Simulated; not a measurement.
# Polarisability and absorbance of two-dimensional NaLiH2Pd (model structure)

A sheet has no bulk dielectric constant, so the results for NaLiH2Pd (model structure) are given per area. The cell was made here by substitution or stacking, whether or not such a phase is known.

Program: an electronic-structure code. Level of theory: DFT, PBE, plane-wave PAW, default files, scalar-relativistic, independent-particle optical response without local fields. Results are calculated unless marked as measured.

### 1. Set-up

The cell holds 5 atoms: 1 Pd, 1 Na, 1 Li and 2 H. Its edges and angles: a = 3.309 Å, b = 4.680 Å, c = 30.989 Å, α = 90.0°, β = 90.0°, γ = 45.0°. The Li of the upper face replaced by Na in a single layer of Li2H2Pd. Vacuum lies along c. The height across the vacuum is the one that the program set for its solve, not the one typed.

### 2. Relaxation

Spectra hang on bond lengths, so the cell is first brought to its minimum.

This step: DFT, PBE, plane-wave PAW, default files, scalar-relativistic, relaxation.

input.yaml reads:

```yaml
crystal:
  lattice:
    - [3.30926821, 0.0, 0.0]
    - [3.30926821, 3.30926821, 0.0]
    - [0.0, 0.0, 19.34437535]
  atoms:
    - { symbol: Pd, position: [0.0, 0.0, 0.5] }
    - { symbol: Na, position: [0.0, 0.5, 0.58257752] }
    - { symbol: Li, position: [0.0, 0.5, 0.41742248] }
    - { symbol: H, position: [0.0, 0.0, 0.40708786] }
    - { symbol: H, position: [0.0, 0.0, 0.59291214] }
  periodic: [true, true, false]
kpoints:
  mp_grid: { grid: [11, 11, 1] }
scf:
  occupations: { method: fermi_dirac, width: 0.05 }
hamiltonian:
  xc: pbe
  pseudopotentials: { kind: paw }
output:
  forces: true
  stress: true
relax:
  f_tol: 0.02
  max_steps: 50
  cell: {}
```

Run with:

```
$ dft run input.yaml --threads 4 --pin off --max-ram 8192MiB --backend cpu --events-out ev --progress --plain --runs-dir out
```

Numbers of over 12 decimals in the logs are rounded to 6 here.

The log of the run:

```text
Warning: crystal.periodic: the lattice vector that does not repeat stood 0.000° off the slab's normal, 19.344 Å along it as the deck builds it. The run solves the slab on a vector along the normal, 30.989 Å long, with every atom where it was (on the deck's vector they left 15.75 Å outside them, and the widest stretch free of ions among them is 1.60 Å). A fractional position that the run reports is one of the run's ce [...]
crystal.periodic: the lattice vector that does not repeat stood 0.000° off the slab's normal, 19.344 Å along it as the deck builds it. The run solves the slab on a vector along the normal, 30.989 Å long, with every atom where it was (on the deck's vector they left 15.75 Å outside them, and the widest stretch free of ions among them is 1.60 Å). A fractional position that the run reports is one of the run's cell, which [...]
Engine: dft, x86_64-unknown-linux-gnu
Pseudopotentials: kind: paw
Pseudopotential: Pd, paw, valence charge 18, recommended cutoff 420 eV (normal), Pd.paw
Pseudopotential: Na, paw, valence charge 9, recommended cutoff 420 eV (normal), Na.paw
Pseudopotential: Li, paw, valence charge 3, recommended cutoff 420 eV (normal), Li.paw
Pseudopotential: H, paw, valence charge 1, recommended cutoff 420 eV (normal), H.paw
Functional definition: PBE
  parameter kappa = 0.804
  parameter beta = 0.066725
  exchange = pbe_x(kappa = kappa, mu = beta*pi^2/3)
  correlation = pbe_c(beta = beta)
Crystal: 5 atoms, lattice volume = 339.372 Å³
Basis set: ecut = 420 eV, 6719 PW (Γ), exchange–correlation on 48×64×432 points (8 copies of the dense FFT grid, shifted against one another)
Bands: 21, of which v1, the nominal top of the filled ones, is band 16 counted from 1 (15 counted from 0)
Symmetry: 8 space group operations
Space group: P4mm (ITA 99), of the structure as read, at distance tolerance 7.0e-5 Å
k-points: 21 of 121
Non-local potential: Pd, projectors of the file, l = 0: 2, l = 1: 2, l = 2: 2, l = 3: 1
Non-local potential: Na, projectors of the file, l = 0: 3, l = 1: 2, l = 2: 1
Non-local potential: Li, projectors of the file, l = 0: 3, l = 1: 2, l = 2: 1
Non-local potential: H, projectors of the file, l = 0: 2, l = 1: 1
PAW form: soft (Blöchl's): semilocal exchange-correlation on the pseudo side does not see the compensation charge
PAW one-centre angular grid: Pd, 590 points (default); XC on 64 Gauss nodes
PAW one-centre angular grid: Na, 110 points (default); XC on 64 Gauss nodes
PAW one-centre angular grid: Li, 110 points (default); XC on 64 Gauss nodes
PAW one-centre angular grid: H, 110 points (default); XC on 64 Gauss nodes
Initial density: superposition of atomic densities (neutral atoms: chi_scale 0, normalization atom), corrected by the library's trained network
Initial wavefunctions: pseudopotential atomic-orbital guess
Functional: x = pbe(κ = 0.804, μ = 0.219515), c = pbe(β = 0.066725)
SCF iter   1: F=—  HF=-8696.877351 eV  |F-HF|=—  |Δ(HF+E_count)|=         —  Δρ=2.50e-3  dr2=8.39e-2  ethr=1.77e-3  ⟨swp⟩=10.7  Hψ=2885  notcnv=0
preconditioner: auto → LDOS  [insulator: Δε(μ)=0.477 eV  Ē_g=6.077 eV  σ=0.050 eV  W_gap=0.52  n_scr=18 (ndim 8)  ℏωp=7.5 eV  f_vac=0.779  D(μ)=0.84/eV (n_scr^D=6)  ε∞_Penn≈2.5  β→1.0]
SCF iter   2: F=—  HF=-8696.870259 eV  |F-HF|=—  |Δ(HF+E_count)|=   7.09e-3  Δρ=3.01e-3  dr2=3.53e-2  ethr=2.62e-4  ⟨swp⟩=4.1  Hψ=1145  notcnv=0  defer=5
SCF iter   3: F=—  HF=-8696.865147 eV  |F-HF|=—  |Δ(HF+E_count)|=   5.11e-3  Δρ=1.05e-3  dr2=5.41e-3  ethr=1.10e-4  ⟨swp⟩=3.0  Hψ=747  notcnv=0  defer=5
SCF iter   4: F=—  HF=-8696.864482 eV  |F-HF|=—  |Δ(HF+E_count)|=   6.66e-4  Δρ=2.48e-4  dr2=4.93e-4  ethr=1.69e-5  ⟨swp⟩=2.1  Hψ=666  notcnv=0  defer=5
SCF iter   5: F=—  HF=-8696.864397 eV  |F-HF|=—  |Δ(HF+E_count)|=   8.50e-5  Δρ=8.71e-5  dr2=2.52e-5  ethr=1.54e-6  ⟨swp⟩=2.8  Hψ=722  notcnv=0  defer=5
SCF iter   6: F=—  HF=-8696.864467 eV  |F-HF|=—  |Δ(HF+E_count)|=   7.02e-5  Δρ=1.57e-5  dr2=1.20e-6  ethr=7.87e-8  ⟨swp⟩=3.0  Hψ=779  notcnv=0  defer=5
SCF iter   7: F=—  HF=-8696.864467 eV  |F-HF|=—  |Δ(HF+E_count)|=   5.39e-7  Δρ=3.18e-6  dr2=1.22e-7  ethr=3.77e-9  ⟨swp⟩=2.4  Hψ=706  notcnv=0  defer=5
SCF iter   8: F=-8696.864467 eV  HF=-8696.864467 eV  |F-HF|=2.86e-9  |Δ(HF+E_count)|=   1.69e-7  Δρ=8.86e-7  dr2=8.32e-9  ethr=3.13e-10  ⟨swp⟩=5.1  Hψ=1564  notcnv=0
SCF 1 converged in 8 iterations: F = -8696.864467 eV  dr2 = 8.32e-9
  greatest PAW one-centre occupation: 1.000 electrons in one spin orbital (limit 2), on the Li atom at site 2 (counted from 0), in its partial waves of l = 0
relax step   1: F+E_penalty+E_count = -8696.86446748 eV  Δ(F+E_penalty+E_count) = +0.000e0 eV  max|allowed force component| = 8.134e-1 eV/Å  Δτ_max = 0.0000 Å  P = -0.201 N/m  Ω = 339.372 Å³  fix = [c, alpha, beta]  reactions: c -0.000 N/m  (8 SCF iters, dr2 threshold 1.00e-7 eV, accepted)
Crystal: 5 atoms, lattice volume = 338.426 Å³
Basis set: ecut = 420 eV, 6679 PW (Γ), exchange–correlation on 48×64×432 points (8 copies of the dense FFT grid, shifted against one another)
Initial density: handed on by an earlier stage of this run
Initial wavefunctions: those handed on with the density
iter 1 solved again at ethr=6.08e-4 eV; its pass at ethr=3.10e-3 eV (dr2=1.95e-1 eV) is discarded
SCF iter   1: F=—  HF=-8697.061504 eV  |F-HF|=—  |Δ(HF+E_count)|=         —  Δρ=7.26e-3  dr2=2.02e-1  ethr=6.08e-4  ⟨swp⟩=1.8  Hψ=2659  notcnv=0
preconditioner: auto → LDOS  [metal: Δε(μ)=0.117 eV  Ē_g=6.310 eV  σ=0.050 eV  W_gap=0.48  n_scr=18 (ndim 8)  ℏωp=7.6 eV  f_vac=0.792  D(μ)=0.76/eV (n_scr^D=6)  β→1.0]
SCF iter   2: F=—  HF=-8697.060575 eV  |F-HF|=—  |Δ(HF+E_count)|=   9.29e-4  Δρ=2.84e-3  dr2=1.79e-1  ethr=6.08e-4  ⟨swp⟩=4.3  Hψ=1397  notcnv=0  defer=4
SCF iter   3: F=—  HF=-8697.028504 eV  |F-HF|=—  |Δ(HF+E_count)|=   3.21e-2  Δρ=1.22e-3  dr2=9.64e-3  ethr=5.59e-4  ⟨swp⟩=3.2  Hψ=776  notcnv=0  defer=4
SCF iter   4: F=—  HF=-8697.028561 eV  |F-HF|=—  |Δ(HF+E_count)|=   5.77e-5  Δρ=1.01e-3  dr2=4.52e-3  ethr=3.01e-5  ⟨swp⟩=3.1  Hψ=918  notcnv=0  defer=6
SCF iter   5: F=—  HF=-8697.027823 eV  |F-HF|=—  |Δ(HF+E_count)|=   7.38e-4  Δρ=9.36e-5  dr2=2.69e-4  ethr=1.41e-5  ⟨swp⟩=2.4  Hψ=719  notcnv=0  defer=6
SCF iter   6: F=—  HF=-8697.027964 eV  |F-HF|=—  |Δ(HF+E_count)|=   1.40e-4  Δρ=1.21e-4  dr2=1.32e-4  ethr=8.40e-7  ⟨swp⟩=2.4  Hψ=701  notcnv=0  defer=6
SCF iter   7: F=—  HF=-8697.027965 eV  |F-HF|=—  |Δ(HF+E_count)|=   1.33e-6  Δρ=4.74e-5  dr2=2.27e-5  ethr=4.11e-7  ⟨swp⟩=3.0  Hψ=779  notcnv=0  defer=6
[...]
Crystal: 5 atoms, lattice volume = 336.832 Å³
Basis set: ecut = 420 eV, 6663 PW (Γ), exchange–correlation on 48×64×432 points (8 copies of the dense FFT grid, shifted against one another)
iter 1 solved again at ethr=2.24e-5 eV; its pass at ethr=3.10e-3 eV (dr2=7.15e-3 eV) is discarded
SCF iter   1: F=—  HF=-8697.030891 eV  |F-HF|=—  |Δ(HF+E_count)|=         —  Δρ=5.76e-4  dr2=7.10e-3  ethr=2.24e-5  ⟨swp⟩=2.1  Hψ=2410  notcnv=0
preconditioner: auto → LDOS  [metal: Δε(μ)=0.099 eV  Ē_g=6.080 eV  σ=0.050 eV  W_gap=0.41  n_scr=18 (ndim 8)  ℏωp=7.6 eV  f_vac=0.786  D(μ)=0.77/eV (n_scr^D=6)  β→1.0]
SCF iter   2: F=—  HF=-8697.030170 eV  |F-HF|=—  |Δ(HF+E_count)|=   7.22e-4  Δρ=4.28e-4  dr2=1.37e-3  ethr=2.22e-5  ⟨swp⟩=2.3  Hψ=705  notcnv=0
SCF iter   3: F=—  HF=-8697.030173 eV  |F-HF|=—  |Δ(HF+E_count)|=   3.35e-6  Δρ=4.51e-4  dr2=9.75e-4  ethr=4.29e-6  ⟨swp⟩=3.0  Hψ=911  notcnv=0
SCF iter   4: F=—  HF=-8697.030009 eV  |F-HF|=—  |Δ(HF+E_count)|=   1.64e-4  Δρ=7.04e-5  dr2=8.26e-5  ethr=3.05e-6  ⟨swp⟩=2.2  Hψ=657  notcnv=0
SCF iter   5: F=—  HF=-8697.030072 eV  |F-HF|=—  |Δ(HF+E_count)|=   6.23e-5  Δρ=4.48e-5  dr2=3.38e-5  ethr=2.58e-7  ⟨swp⟩=2.2  Hψ=645  notcnv=0
SCF iter   6: F=—  HF=-8697.030070 eV  |F-HF|=—  |Δ(HF+E_count)|=   1.66e-6  Δρ=1.23e-5  dr2=3.83e-6  ethr=1.06e-7  ⟨swp⟩=2.4  Hψ=599  notcnv=0
SCF iter   7: F=—  HF=-8697.030071 eV  |F-HF|=—  |Δ(HF+E_count)|=   7.31e-7  Δρ=1.21e-5  dr2=1.09e-6  ethr=1.20e-8  ⟨swp⟩=2.8  Hψ=648  notcnv=0
SCF iter   8: F=-8697.030071 eV  HF=-8697.030071 eV  |F-HF|=5.86e-8  |Δ(HF+E_count)|=   2.29e-7  Δρ=5.54e-6  dr2=1.09e-7  ethr=1.56e-9  ⟨swp⟩=5.8  Hψ=1609  notcnv=0
SCF 3 converged in 8 iterations: F = -8697.030071 eV  dr2 = 1.09e-7
relax step   3: F+E_penalty+E_count = -8697.03007084 eV  Δ(F+E_penalty+E_count) = -2.102e-3 eV  max|allowed force component| = 9.597e-2 eV/Å  Δτ_max = 0.0403 Å  P = -0.157 N/m  Ω = 336.832 Å³  energy of the carried Pulay correction = +2.199e-4 eV  fix = [c, alpha, beta]  reactions: c -0.000 N/m  (8 SCF iters, dr2 threshold 5.00e-7 eV, accepted)
[...]
relax step   4: F+E_penalty+E_count = -8697.03084189 eV  Δ(F+E_penalty+E_count) = -7.710e-4 eV  max|allowed force component| = 8.271e-3 eV/Å  Δτ_max = 0.0086 Å  P = -0.104 N/m  Ω = 336.469 Å³  energy of the carried Pulay correction = +2.515e-4 eV  fix = [c, alpha, beta]  reactions: c -0.000 N/m  (6 SCF iters, dr2 threshold 5.00e-7 eV, accepted)
[...]
relax step   5: F+E_penalty+E_count = -8697.03104024 eV  Δ(F+E_penalty+E_count) = -1.984e-4 eV  max|allowed force component| = 3.277e-3 eV/Å  Δτ_max = 0.0019 Å  P = -0.051 N/m  Ω = 335.704 Å³  energy of the carried Pulay correction = +3.182e-4 eV  fix = [c, alpha, beta]  reactions: c -0.000 N/m  (7 SCF iters, dr2 threshold 1.46e-8 eV, accepted)
[...]
relax step   6: F+E_penalty+E_count = -8697.03120778 eV  Δ(F+E_penalty+E_count) = -1.675e-4 eV  max|allowed force component| = 4.344e-3 eV/Å  Δτ_max = 0.0051 Å  P = -0.002 N/m  Ω = 334.635 Å³  energy of the carried Pulay correction = +4.115e-4 eV  fix = [c, alpha, beta]  reactions: c -0.000 N/m  (8 SCF iters, dr2 threshold 3.50e-9 eV, accepted)
Initial wavefunctions: pseudopotential atomic-orbital guess (no wavefunctions were taken with the density)
iter 1 solved again at ethr=4.25e-6 eV; its pass at ethr=3.10e-3 eV (dr2=1.36e-3 eV) is discarded
SCF iter   1: F=—  HF=-8697.030719 eV  |F-HF|=—  |Δ(HF+E_count)|=         —  Δρ=1.51e-5  dr2=1.62e-7  ethr=4.25e-6  ⟨swp⟩=4.0  Hψ=4160  notcnv=0
eigensolver tolerance schedule: the retry pair's looser diagonalisation over-reported the residual by 8385.70 of it (diagonalisation noise at an unbounded share of the residual, at the tolerance the schedule requests for it); recorded, not acted on — ethr = c·dr2/N_el stays at c = 1.0e-1
preconditioner: auto → LDOS  [metal: Δε(μ)=0.099 eV  Ē_g=6.143 eV  σ=0.050 eV  W_gap=0.44  n_scr=18 (ndim 8)  ℏωp=7.6 eV  f_vac=0.787  D(μ)=0.83/eV (n_scr^D=6)  β→1.0]
SCF iter   2: F=—  HF=-8697.030791 eV  |F-HF|=—  |Δ(HF+E_count)|=   7.18e-5  Δρ=8.32e-6  dr2=2.26e-7  ethr=5.07e-10  ⟨swp⟩=4.8  Hψ=1307  notcnv=0
SCF iter   3: F=—  HF=-8697.030791 eV  |F-HF|=—  |Δ(HF+E_count)|=   5.55e-8  Δρ=3.94e-6  dr2=5.52e-8  ethr=5.07e-10  ⟨swp⟩=2.0  Hψ=653  notcnv=0
SCF iter   4: F=—  HF=-8697.030791 eV  |F-HF|=—  |Δ(HF+E_count)|=   1.09e-8  Δρ=2.75e-6  dr2=2.19e-8  ethr=1.72e-10  ⟨swp⟩=3.4  Hψ=829  notcnv=0
SCF iter   5: F=—  HF=-8697.030791 eV  |F-HF|=—  |Δ(HF+E_count)|=   5.89e-9  Δρ=7.91e-7  dr2=1.81e-9  ethr=6.86e-11  ⟨swp⟩=2.3  Hψ=627  notcnv=0
SCF iter   6: F=—  HF=-8697.030791 eV  |F-HF|=—  |Δ(HF+E_count)|=  5.66e-10  Δρ=2.15e-7  dr2=1.85e-10  ethr=5.65e-12  ⟨swp⟩=2.4  Hψ=784  notcnv=0
SCF iter   7: F=-8697.030791 eV  HF=-8697.030791 eV  |F-HF|=5.46e-12  |Δ(HF+E_count)|=  1.56e-10  Δρ=2.08e-8  dr2=7.78e-12  ethr=1.00e-12  ⟨swp⟩=7.0  Hψ=2601  notcnv=0
SCF 7 converged in 7 iterations: F = -8697.030791 eV  dr2 = 7.78e-12
relax step   7: F+E_penalty+E_count = -8697.03079078 eV  Δ(F+E_penalty+E_count) = +4.170e-4 eV  max|allowed force component| = 4.259e-3 eV/Å  Δτ_max = 0.0000 Å  P = -0.002 N/m  Ω = 334.635 Å³  fix = [c, alpha, beta]  reactions: c -0.000 N/m  stress off target by 2.03e-3 N/m on what of the cell is left free  SCF on the basis re-selected at this cell (its energy is not comparable with the rows above)  (7 SCF iters)
basis re-selected at this cell: Δ(F+E_penalty+E_count) = +4.170e-4 eV, ΔP = -0.000 N/m vs the last step (what re-selecting the basis moved, of the pressure what is left beyond the Pulay correction that the steps carried, after the strain that the cell walked since its last selection, with what the two solves' SCF thresholds leave and, on support functions, any second-order correction that the steps lacked; it is no m [...]
SCF converged after 7 iterations
Free energy (F): -8697.030791 eV
Harris-Foulkes:  -8697.030791 eV  (|F-HF|=5.46e-12)
Internal energy: -8697.024047 eV  (E = F + TS)
E sigma→0 (E₀):  -8697.027419 eV
Entropy (-TS):   -0.006744 eV (-1.349 meV/atom)
Fermi energy:    -2.079510 eV
--- Per-component energies (eV) ---
  E_band       = -927.547968
  E_kinetic    = 685.245805
  E_local      = -59432.151994  (includes V_loc(G=0)·N_el)
  E_nonlocal   = 301.400405
  E_hartree    = 29100.702481
  E_xc         = -236.942718
  E_vxc        = -299.435443  (∫ρ·V_xc dr)
  E_paw        = -4035.747317  (= ΣΔE_a)
  E_vpaw       = -384.010008  (= ΣTr[D̂ρ^β])
  E_aug_tail   = -0.002055  (compensation charges beyond the density's cutoff)
  E_ewald      = 24920.471346
  E_smearing   = -0.006744  (= −TS)
  E_closure    = -0.000000  (closes the sum)
  Σ components = -8697.030791   (vs F -8697.030791, Δ=0.00e0)
--- Forces (eV/Å), atoms counted from 1 ---
  atom   1  Pd     0.00000000     0.00000000     0.00257456
  atom   2  Na     0.00000000     0.00000000     0.00157363
  atom   3  Li     0.00000000     0.00000000    -0.00291974
  atom   4  H      0.00000000     0.00000000     0.00302815
  atom   5  H      0.00000000     0.00000000    -0.00425904
  max |Σ_I F_I| component: 2.44e-6 eV/Å
--- 2D stress c σ (N/m, compression-positive) ---
       -0.002025       0.000000       0.000000
        0.000000      -0.002025       0.000000
        0.000000       0.000000       0.000000
  P = ½ c Tr σ = -0.0020 N/m
--- Relaxed structure (6 steps of the walk, 6 accepted, 1 SCFs on fresh bases) ---
  F+E_penalty+E_count = -8697.03079078 eV   max|allowed force component| = 4.259e-3 eV/Å   (the final SCF, on the basis selected at the relaxed cell)
  cell:  # Å, volume = 334.6351 Å³
    - [3.286092, 0, 0.0]
    - [3.286092, 3.286092, 0.0]
    - [0.0, 0.0, 30.989309]
  atoms:
    - { symbol: Pd, position: [-5.827990963416459e-18, 0, 0.308910] }
    - { symbol: Na, position: [0.0, 0.5, 0.365717] }
    - { symbol: Li, position: [0.0, 0.5, 0.265854] }
    - { symbol: H, position: [2.112841976417464e-18, 0, 0.255277] }
    - { symbol: H, position: [-9.64507686891414e-18, 0, 0.364811] }
```

The job ended after 7.9 s (4 threads of AMD EPYC 9R45, shared host; peak memory 0.8 GiB).

With the open boundary the program solves in a cell lengthened to 31.0 Å along the normal; volumes below are of that cell.

Step by step:

| step | energy less that of the first step (eV) | largest force component (eV/Å) | volume (Å³) |
| --- | --- | --- | --- |
| 1 | 0.0000 | 0.8134 | 339.37 |
| 2 | -0.1635 | 0.1274 | 338.43 |
| 3 | -0.1656 | 0.0960 | 336.83 |
| 4 | -0.1664 | 0.0083 | 336.47 |
| 5 | -0.1666 | 0.0033 | 335.70 |
| 6 | -0.1667 | 0.0043 | 334.63 |
| 7* | -0.1663 | 0.0043 | 334.63 |

Relaxation steps marked * repeat the geometry before them on a plane-wave basis chosen anew for their cell, so energy and pressure can jump there.

Forces are held to the 8 operations that the run works with; a distortion that breaks them can't arise in this run.

| cell as run | before | after | change |
| --- | --- | --- | --- |
| a (Å) | 3.309 | 3.286 | -0.7 % |
| b (Å) | 4.680 | 4.647 | -0.7 % |

The atoms that moved most (Å, along periodic axes as changes of fractional coordinates times the final cell, across vacuum about the mean position):

| atom | dx | dy | dz | length |
| --- | --- | --- | --- | --- |
| H5 | 0.000 | 0.000 | -0.164 | 0.164 |
| Li3 | 0.000 | 0.000 | 0.164 | 0.164 |
| Pd1 | 0.000 | 0.000 | -0.099 | 0.099 |
| Na2 | 0.000 | 0.000 | 0.064 | 0.064 |
| H4 | 0.000 | 0.000 | 0.036 | 0.036 |

The relaxation ends with a largest force component of 0.0043 eV/Å.

(Continued in part 2 of 2.)

[Logs are printed without paths, hosts, clocks, repeated set-up lines and the standing remarks that a program may print on its own settings, such as how far it seeks lower states.]

[Hosts, paths, dates, database ids (printed as entryN), source tags and the programs' standing remarks are cut or masked in the printed files.]
